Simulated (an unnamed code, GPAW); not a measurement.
# Optical response of a layer of TiSe2, part 2 of 2

Wanted: the polarisability per area and the absorbance of a TiSe2 sheet. The cell is first relaxed with the unnamed code.

GPAW 26.7.0; DFT, LDA, plane-wave PAW (GPAW data sets), scalar-relativistic, RPA, optical limit.

So far: The structure; Relaxation.

**3. Ground state**

First the ground state: is it a metal or has it a gap?

This step: DFT, LDA, plane-wave PAW (GPAW data sets), scalar-relativistic, ground state (GPAW 26.7.0).

The cell differs from the one that the last finished run ended in (c 29.929 → 19.064 Å).

Input file gs.py:

```python
from ase import Atoms
from ase.dft.bandgap import bandgap
from gpaw import GPAW, PW, FermiDirac

atoms = Atoms(['Se', 'Se', 'Ti'],
              cell=[[3.43908570, 0.00000000, 0.00000000],
                    [-1.71954285, 2.97833559, 0.00000000],
                    [0.00000000, 0.00000000, 19.06444160]],
              scaled_positions=[[0.00000000, 0.00000000, 0.58053934],
                                [0.66666667, 0.33333333, 0.41946066],
                                [0.33333333, 0.66666667, 0.50000000]],
              pbc=[True, True, False])
atoms.calc = GPAW(mode=PW(500), xc='LDA', kpts={'size': (8, 8, 1), 'gamma': True},
                  occupations=FermiDirac(0.05), maxiter=150, txt='gs.txt')
print('energy (eV)', atoms.get_potential_energy())
print('Fermi level (eV)', atoms.calc.get_fermi_level())
print('valence electrons', atoms.calc.get_number_of_electrons())
print('gap (eV)', bandgap(atoms.calc, output=None)[0])
print('direct gap (eV)', bandgap(atoms.calc, direct=True, output=None)[0])
atoms.calc.write('gs.gpw')
```

On the command line:

```bash
$ OMP_NUM_THREADS=1 python gs.py
```

Numbers of over 12 decimals in the logs are rounded to 6 here.

The program printed:

```text
__  _  _
 | _ |_)|_||  |
 |__||  | ||/\| - 26.7.0

Versions:
  Python: 3.12.14
  ASE:    3.29.0
  Numpy:  2.5.5
  Scipy:  1.18.1
  Libxc:  7.0.0

Input parameters:
  mode=PW(ecut=500.0),
  kpts=MonkhorstPack(size=(8, 8, 1), gamma=True),
  maxiter=150,
  occupations=Occupations(name='fermi-dirac', width=0.05, fixmagmom=False),
  xc=XC(name='LDA')

Diagonalizing LCAO Hamiltonian
Converting LCAO to pw mode

       Se
         Ti

            Se

Atoms  # Å, Bohr magnetons
|   | symbol |         x |        y |         z |    initial magnetic moments |
| 0 |     Se |  0.000000 | 0.000000 | 11.067658 | ( 0.0000,  0.0000,  0.0000) |
| 1 |     Se |  1.719543 | 0.992779 |  7.996783 | ( 0.0000,  0.0000,  0.0000) |
| 2 |     Ti | -0.000000 | 1.985557 |  9.532221 | ( 0.0000,  0.0000,  0.0000) |

Unit cell  # Å
| periodic |         x |        y |         z |   lengths |     angles |
|      yes |  3.439086 | 0.000000 |  0.000000 |  3.439086 |  90.000000 |
|      yes | -1.719543 | 2.978336 |  0.000000 |  3.439086 |  90.000000 |
|       no |  0.000000 | 0.000000 | 19.064442 | 19.064442 | 120.000000 |

Number of symmetries: 2
Symmetry operations  # r_c * U_cc + t_c -> r_c
|   | kind |            matrix            |
| 0 |  E   |  1, 0, 0,  0, 1, 0,  0, 0, 1 |
| 1 |  σ   | -1, 0, 0,  1, 1, 0,  0, 0, 1 |

BZ-sampling:
  Number of BZ points: 64
  Number of IBZ points: 21

  Monkhorst-Pack size: [8, 8, 1]
  Monkhorst-Pack shift: [0.0625, 0.0625, 0.0]

K-points  # in reciprocal-cell coordinates
|     |                                coordinates |     weight |
|   0 | (  0.00000000,   0.00000000,   0.00000000) | 0.01562500 |
|   1 | (  0.00000000,   0.12500000,   0.00000000) | 0.03125000 |
|   2 | (  0.00000000,   0.25000000,   0.00000000) | 0.03125000 |
|   3 | (  0.00000000,   0.37500000,   0.00000000) | 0.03125000 |
|   4 | (  0.00000000,   0.50000000,   0.00000000) | 0.01562500 |
|   5 | (  0.12500000,   0.00000000,   0.00000000) | 0.06250000 |
|   6 | (  0.12500000,   0.12500000,   0.00000000) | 0.06250000 |
|   7 | (  0.12500000,   0.25000000,   0.00000000) | 0.06250000 |
|   8 | (  0.12500000,   0.50000000,   0.00000000) | 0.06250000 |
|   9 | (  0.25000000,  -0.12500000,   0.00000000) | 0.03125000 |
| ... |                                            |            |
|  20 | (  0.50000000,   0.50000000,   0.00000000) | 0.03125000 |

Plane wave coefficients: 4973
Cutoff: 500.0 eV

Spin-components: 1 (collinear spins)
Bands:           19
Projectors:      16
Spin-degeneracy: 2
Datatype:        complex128

Parallelization:
  kpt:    1
  domain: 1
  band:   1

Density:
  Valence electrons: 24.0
  Components: 1
  Grid points: [ 18  18 100]
  Charge: 0.0  # |e|

Potential:
  Grid points: [ 18  18 100]

species:
  Se:
    name:    Selenium
    id:
    Z:       34.0
    valence: 6
    core:    28
    charge:  0.0  # [|e|]
    compensation charges:
      type: gauss
      rc: 0.27  # [Å]
      lmax: 2
    cutoffs:
      filter: 1.77  # [Å]
      core: 2.67  # [Å]
    projectors
    | kind |    occ | energy [eV] | rcut [Å] |
    |   4s |  2.000 |     -17.472 |    0.847 |
    |   4p |  4.000 |      -6.656 |    1.005 |
    |    s |        |       9.739 |    0.847 |
    |    p |        |      20.555 |    1.005 |
    |    d |        |       0.000 |    0.847 |

    Using partial waves for Se as LCAO basis

  Ti:
    name:    Titanium
    id:
    Z:       22.0
    valence: 12
    core:    10
    charge:  0.0  # [|e|]
    compensation charges:
      type: gauss
      rc: 0.38  # [Å]
      lmax: 2
    cutoffs:
      filter: 2.23  # [Å]
      core: 1.02  # [Å]
    projectors
    | kind |    occ | energy [eV] | rcut [Å] |
    |   3s |  2.000 |     -62.257 |    1.270 |
    |   4s |  2.000 |      -4.593 |    1.270 |
    |   3p |  6.000 |     -38.791 |    1.058 |
    |   4p |  0.000 |      -1.536 |    1.058 |
    |   3d |  2.000 |      -4.463 |    1.058 |
    |    d |        |      22.748 |    1.058 |

    Using partial waves for Ti as LCAO basis

Reference energy: -155208.296340  # eV

eigensolver:
  PPCG
  Converge bands: occupied
  niter=2

density mixing:
  MSR1-Mixer
  Pratt-step length: 0.05
  Maximum mixing coefficient: 0.75
  Old densities: 10
  SVD Regularization: 0.005
  Good broyden scale: 1.0
  Trust region scale: 1.0
  Backstep threshold: 4.0
  History deletion threshold: 6.0
  Fourier metric: weight=20.0, sigma=0.015

occupation numbers:
  Fermi-Dirac:
    width: 0.0500  # eV

poisson solver:
  ecut: 4000.0  # eV

xc functional:
  name: None

convergence criteria:
- Maximum [total energy] change in last 3 cyles: 0.0005 eV / valence electron
- Maximum integral of absolute [dens]ity change: 0.0001 electrons / valence electron
- Maximum integral of absolute [eigenst]ate change: 4e-08 eV^2 / valence electron
maximum number of iterations: 150

SCF iterations
|iter     |      energy | eigst |  dens |
|iter:   1||  -19.449572 | +0.05 |       |
|iter:   2||  -19.353340 | -2.10 | -1.16 |
|iter:   3||  -19.085779 | -1.52 | -1.21 |
|iter:   4||  -19.033094 | -2.13 | -1.49 |
|iter:   5||  -19.021538 | -2.78 | -1.77 |
|iter:   6||  -19.019941 | -3.57 | -2.11 |
|iter:   7||  -19.019981c| -4.33 | -3.02 |
|iter:   8||  -19.019976c| -4.99 | -3.71 |
|iter:   9||  -19.019980c| -5.53 | -4.18c|
|iter:  10||  -19.019979c| -6.10 | -4.64c|
|iter:  11||  -19.019980c| -6.60 | -5.21c|
|iter:  12||  -19.019980c| -7.12 | -5.59c|
|iter:  13||  -19.019980c| -7.50c| -5.85c|

Converged in 13 steps
Energy contributions relative to reference atoms: (reference = -155208.296340)

Energy contributions:
  Kinetic:          29.721085
  Coulomb:         -29.804935
  Zero:             -0.045985
  External:          0.000000
  Xc:              -18.885442
  Entropy:          -0.009406
  Spinorbit:         0.000000
  ----------------------------
  Free energy:     -19.024683
  Extrapolated:    -19.019980

dipole moment: (-6.430370, -10.946426, 0.000137)  # |e|*Ang

Fermi level: -1.779
Eigenvalues  # (at kpt = [0.000, 0.000, 0.000])
| band index |      eig [eV] | occ [0-2] |
|          0 |       -58.502 |     2.000 |
|        ... |               |           |
|          2 |       -35.037 |     2.000 |
|          3 |       -35.037 |     2.000 |
|          4 |       -15.623 |     2.000 |
|          5 |       -14.624 |     2.000 |
|          6 |        -6.427 |     2.000 |
|          7 |        -3.846 |     2.000 |
|          8 |        -3.846 |     2.000 |
|          9 |        -3.238 |     2.000 |
|         10 |        -1.169 |     0.000 |
|         11 |        -1.169 |     0.000 |
|         12 |        -0.962 |     0.000 |
|         13 |        -0.962 |     0.000 |
|         14 |        -0.891 |     0.000 |
|         15 |         2.186 |     0.000 |
|         16 |         2.186 |     0.000 |
|         17 |         3.059 |     0.000 |
|         18 |         3.534 |     0.000 |

No gap
No difference between direct/indirect transitions
vacuum-level: 3.823  # V

--- standard output ---
energy (eV) -19.019980
Fermi level (eV) -1.779031
valence electrons 24.0
gap (eV) 0.0
direct gap (eV) 0.0
```

Numbers from this step:

| Quantity | Value |
| --- | --- |
| energy | -19.02 eV |
| Fermi energy | -1.779 eV |
| electrons | 24 |

There are states at the Fermi level within the smearing, so the occupations stay smeared and the carriers get a Drude term.

**4. Bands for the response**

At the fixed density, many empty bands are solved on the mesh of the response, since the spectrum sums over them.

This step: DFT, LDA, plane-wave PAW (GPAW data sets), scalar-relativistic, bands at fixed density (GPAW 26.7.0).

Input file nscf.py:

```python
from ase.dft.bandgap import bandgap
from gpaw import GPAW, FermiDirac

calc = GPAW('gs.gpw').fixed_density(kpts={'size': (24, 24, 1), 'gamma': True}, nbands=53, convergence={'bands': 47},
                                    occupations=FermiDirac(0.05), txt='nscf.txt')
print('gap (eV)', bandgap(calc, output=None)[0])
print('direct gap (eV)', bandgap(calc, direct=True, output=None)[0])
print('top band over the Fermi level (eV)', min(calc.get_eigenvalues(kpt=k)[46] for k in range(len(calc.get_ibz_k_points()))) - calc.get_fermi_level())
calc.write('full.gpw', mode='all')
```

On the command line:

```bash
$ OMP_NUM_THREADS=1 python nscf.py
```

The program printed:

```text
Diagonalizing LCAO Hamiltonian
Converting LCAO to pw mode
convergence criteria:
- Maximum integral of absolute [eigenst]ate change: 4e-08 eV^2 / valence electron
maximum number of iterations: 150

SCF iterations
|iter     |      energy | eigst |  dens |
|iter:   1||             | +3.47 |       |
|iter:   2||             | +2.07 |       |
|iter:   3||             | +1.15 |       |
|iter:   4||             | +0.04 |       |
|iter:   5||             | -0.96 |       |
|iter:   6||             | -1.86 |       |
|iter:   7||             | -2.68 |       |
|iter:   8||             | -3.44 |       |
|iter:   9||             | -4.20 |       |
|iter:  10||             | -4.92 |       |
|iter:  11||             | -5.63 |       |
|iter:  12||             | -6.28 |       |
|iter:  13||             | -6.85 |       |
|iter:  14||             | -7.34 |       |
|iter:  15||             | -7.77c|       |
SCF steps: 15
  __  _  _
 | _ |_)|_||  |
 |__||  | ||/\| - 26.7.0

Versions:
  Python: 3.12.14
  ASE:    3.29.0
  Numpy:  2.5.5
  Scipy:  1.18.1
  Libxc:  7.0.0

Input parameters:
  mode=PW(ecut=500.0),
  convergence={'bands': 47},
  gpts=array([ 18,  18, 100]),
  kpts=MonkhorstPack(size=(24, 24, 1), gamma=True),
  maxiter=150,
  nbands=53,
  occupations=Occupations(name='fermi-dirac', width=0.05, fixmagmom=False),
  parallel={},
  xc=XC(name='LDA')

--- standard output ---
gap (eV) 0.0
direct gap (eV) 0.0
top band over the Fermi level (eV) 17.355585
```

**5. Dielectric function, RPA**

Local fields let the induced charge screen the field inside the cell, which as a rule lowers ε, most along directions where the density is uneven.

This step: DFT, LDA, plane-wave PAW (GPAW data sets), scalar-relativistic, RPA, optical limit (GPAW 26.7.0).

Input file df.py:

```python
from gpaw.response.df import DielectricFunction

df = DielectricFunction('full.gpw', frequencies={'type': 'nonlinear', 'domega0': 0.03, 'omega2': 8},
                        ecut=30,
                        eta=0.2,
                        nbands=47,
                        truncation='2D',
                        rate=0.1,
                        txt='df.txt')
for direction in ['x', 'z']:
    df.get_polarizability(xc='RPA', direction=direction, filename=f'df_{direction}.csv')
```

On the command line:

```bash
$ OMP_NUM_THREADS=1 python df.py
```

The program printed:

```text
Using integrator: PointIntegrator
NonLinearFrequencyDescriptor(from 0.000 to 77.986 eV, 517 points)
Nonperiodic BCs:  [False False  True]
Using integrator: PointIntegrator
NonLinearFrequencyDescriptor(from 0.000 to 77.986 eV, 517 points)
Nonperiodic BCs:  [False False  True]
Using integrator: PointIntegrator

Calculating chi0 body with:
    Ground state adapter containing:
    Number of spins: 1
    Number of kpoints: 576
    Number of irreducible kpoints: 157
    Number of completely occupied states: 10
    Number of partially occupied states: 13

    Linear response parametrization:
    q_c: [0.0, 0.0, 0.0]
    Number of frequency points: 517
    Planewave cutoff: 30.0
    Number of bands: 47
    Number of planewaves: 83
    Broadening (eta): 0.2

Integrating chi0 body.

Symmetries of q_c:
    Direct symmetries (Uq -> q): 2
    Indirect symmetries (TUq -> q): 2
In total 4 allowed symmetries.

157 groups of equivalent kpoints. 72.743056% reduction.

Integral kind: spectral function

Calculating chi0 optical extensions with:
    Ground state adapter containing:
    Number of spins: 1
    Number of kpoints: 576
    Number of irreducible kpoints: 157
    Number of completely occupied states: 10
    Number of partially occupied states: 13

    Linear response parametrization:
    Number of frequency points: 517
    Planewave cutoff: 30.0
    Number of bands: 47
    Number of planewaves: 83
    Broadening (eta): 0.2
Integrating chi0 head and wings.

Symmetries of q_c:
    Direct symmetries (Uq -> q): 2
    Indirect symmetries (TUq -> q): 2
In total 4 allowed symmetries.

157 groups of equivalent kpoints. 72.743056% reduction.

Integral kind: spectral function wings

Calculating drude chi0 with:
    Number of frequency points:517
    Plasma frequency decay rate: 0.1 eV

    Ground state adapter containing:
    Number of spins: 1
    Number of kpoints: 576
    Number of irreducible kpoints: 157
    Number of completely occupied states: 10
    Number of partially occupied states: 13

Symmetries of q_c:
    Direct symmetries (Uq -> q): 2
    Indirect symmetries (TUq -> q): 2
In total 4 allowed symmetries.

157 groups of equivalent kpoints. 72.743056% reduction.

Integral kind: intraband
Plasma frequency:
[[1.69+0.j 0.  +0.j 0.  +0.j]
 [0.  +0.j 1.69-0.j 0.  -0.j]
 [0.  +0.j 0.  -0.j 0.  -0.j]]
```

This step gave:

```
strongest absorbance peak : 3.885 eV
peak absorbance           : 12.18 %
```

Some rows of df_x.csv (energy; Re and Im without local fields; Re and Im with them):

```text
0.000000, 455.936346, 0.000000, 455.335728, 0.000000
0.460735, -4.631123, 14.060200, -5.065152, 13.880377
0.943989, 5.501857, 16.458269, 5.388795, 15.930829
1.451455, -3.886585, 7.828176, -4.054760, 7.874512
1.984998, -0.295436, 3.522046, -0.519307, 3.477988
2.546682, 1.705509, 3.861161, 1.469444, 3.764195
3.138794, 2.027876, 3.433143, 1.767753, 3.291748
3.763875, 1.888954, 5.787905, 1.636489, 5.468506
4.424758, -0.332023, 4.399232, -0.348140, 4.133865
5.124608, -1.468399, 3.652948, -1.405727, 3.603066
5.866977, -1.482183, 2.113722, -1.578476, 2.113353
6.655862, -0.485977, 1.312709, -0.644666, 1.244093
7.495775, 0.436216, 1.361452, 0.195463, 1.245772
8.391833, 0.140842, 1.975049, -0.121704, 1.755850
9.349861, -0.092963, 2.283709, -0.286675, 1.832775
10.376517, -1.100898, 2.110681, -0.948705, 1.653727
11.479449, -1.076848, 1.424839, -0.821743, 1.071803
12.667487, -1.079609, 1.103709, -0.728562, 0.912342
13.950874, -0.986939, 0.864643, -0.601654, 0.728109
15.341572, -0.964778, 0.491403, -0.658598, 0.621031
16.853625, -0.775193, 0.282317, -0.514626, 0.461521
```

Absorbance of the free sheet, E ∥ x against photon energy; read off at these points:

| photon energy (eV) | absorbance of the free sheet, E ∥ x (%) |
| --- | --- |
| 0.50 | 3.72 |
| 1.00 | 9.41 |
| 1.14 | 10.2 |
| 1.50 | 6.21 |
| 2.00 | 4.16 |
| 2.50 | 5.52 |
| 3.00 | 5.98 |
| 3.50 | 8.76 |
| 3.89 | 12.2 |
| 4.00 | 11.9 |
| 4.50 | 10.4 |
| 4.89 | 11.2 |
| 5.00 | 11.0 |
| 5.50 | 8.66 |
| 6.00 | 6.38 |
| 6.50 | 5.07 |
| 7.00 | 4.74 |
| 7.50 | 5.63 |
| 8.00 | 8.75 |
| 8.50 | 8.71 |
| 9.00 | 9.34 |
| 9.50 | 10.0 |
| 9.82 | 10.9 |
| 10.00 | 10.7 |
| 10.50 | 9.31 |
| 11.00 | 7.62 |
| 11.50 | 7.24 |
| 12.00 | 6.41 |
| 12.50 | 6.94 |
| 13.00 | 6.30 |
| 13.50 | 5.85 |
| 14.00 | 6.12 |
| 14.31 | 6.54 |
| 14.50 | 6.10 |
| 15.00 | 5.57 |
| 15.50 | 5.43 |
| 16.00 | 4.67 |
| 16.50 | 4.33 |
| 17.00 | 4.89 |

Im polarisability per area against photon energy; read off at these points:

| photon energy (eV) | E ∥ x (Å) | E ∥ z (Å) |
| --- | --- | --- |
| 0.50 | 12.2 | 4.8e-4 |
| 1.00 | 16.4 | 0.00112 |
| 1.50 | 6.95 | 0.00198 |
| 2.00 | 3.41 | 0.00426 |
| 2.50 | 3.68 | 0.0107 |
| 3.00 | 3.33 | 0.00761 |
| 3.50 | 4.32 | 0.00768 |
| 3.85 | 5.66 | 0.0103 |
| 4.00 | 5.31 | 0.0115 |
| 4.50 | 4.08 | 0.0124 |
| 5.00 | 3.91 | 0.0124 |
| 5.50 | 2.72 | 0.0157 |
| 6.00 | 1.79 | 0.0337 |
| 6.50 | 1.29 | 0.0686 |
| 7.00 | 1.12 | 0.0577 |
| 7.50 | 1.25 | 0.0925 |
| 8.00 | 1.89 | 0.0838 |
| 8.50 | 1.77 | 0.0911 |
| 9.00 | 1.80 | 0.0788 |
| 9.50 | 1.85 | 0.0762 |
| 10.00 | 1.89 | 0.115 |
| 10.50 | 1.54 | 0.144 |
| 11.00 | 1.18 | 0.147 |
| 11.50 | 1.07 | 0.190 |
| 12.00 | 0.899 | 0.225 |
| 12.50 | 0.939 | 0.230 |
| 13.00 | 0.814 | 0.216 |
| 13.50 | 0.724 | 0.188 |
| 14.00 | 0.732 | 0.174 |
| 14.50 | 0.705 | 0.179 |
| 15.00 | 0.619 | 0.222 |
| 15.50 | 0.582 | 0.256 |
| 16.00 | 0.482 | 0.305 |
| 16.50 | 0.431 | 0.383 |
| 17.00 | 0.476 | 0.432 |

Table of Re polarisability per area by photon energy:

| photon energy (eV) | E ∥ x (Å) | E ∥ z (Å) |
| --- | --- | --- |
| 1 | 3.87 | 0.389 |
| 2 | -0.430 | 0.395 |
| 3 | 1.49 | 0.397 |
| 4 | 0.132 | 0.410 |
| 5 | -1.13 | 0.426 |
| 6 | -1.48 | 0.471 |
| 7 | -0.380 | 0.457 |
| 8 | 0.201 | 0.445 |
| 9 | -0.177 | 0.455 |
| 10 | -0.716 | 0.527 |
| 11 | -0.929 | 0.524 |
| 12 | -0.756 | 0.507 |
| 13 | -0.733 | 0.454 |
| 14 | -0.598 | 0.501 |
| 15 | -0.629 | 0.599 |
| 16 | -0.649 | 0.639 |
| 17 | -0.518 | 0.623 |

The most distinct maxima of the Im polarisability per area (E ∥ x) lie at 1.04 and 3.85 eV, the highest at 1.04 eV.

**6. Summary of results**

```yaml
strongest_absorbance_peak: 3.89 eV
peak_absorbance: 12.2 %
```

What this shows: At this level (LDA, RPA) the TiSe2 sheet is metallic or nearly so and absorbs 4.3 % of green light at normal incidence. In the base run the highest peak of the absorbance, the carriers’ rise at the lowest energies apart, is 12.2 % of normally incident light, at 3.89 eV (E ∥ x, up to 17 eV). The carriers' damping of 0.1 eV is typed, not computed; it shapes the response at the lowest energies. The run has no spin polarisation; magnetic order or correlation, untested here, could change the spectrum. The sum runs over mesh points, so small or evenly spaced maxima can still be ripples of the mesh. The curves end at 17 eV, about where the summed bands run out. GPAW gives the polarisability directly, with the Coulomb interaction cut off across the sheet. In this version of GPAW the matrix elements of the optical limit are incomplete, which can lower ε − 1 by up to a tenth where first-row anions or d states rule, and shift it by more in d metals. GPAW's carrier term has the form −ωp²/(ω + i·rate)², which damps like twice the rate and fails at low energy, so the curves leave the lowest energies out.

[Machine, clock and banner lines and Python warnings are left out of the logs.]

[Logs are printed without paths, hosts, clocks, repeated set-up lines and the standing remarks that a program may print on its own settings, such as how far it seeks lower states.]

[Hosts, paths, dates, database ids (printed as entryN), source tags and the programs' standing remarks are cut or masked in the printed files.]
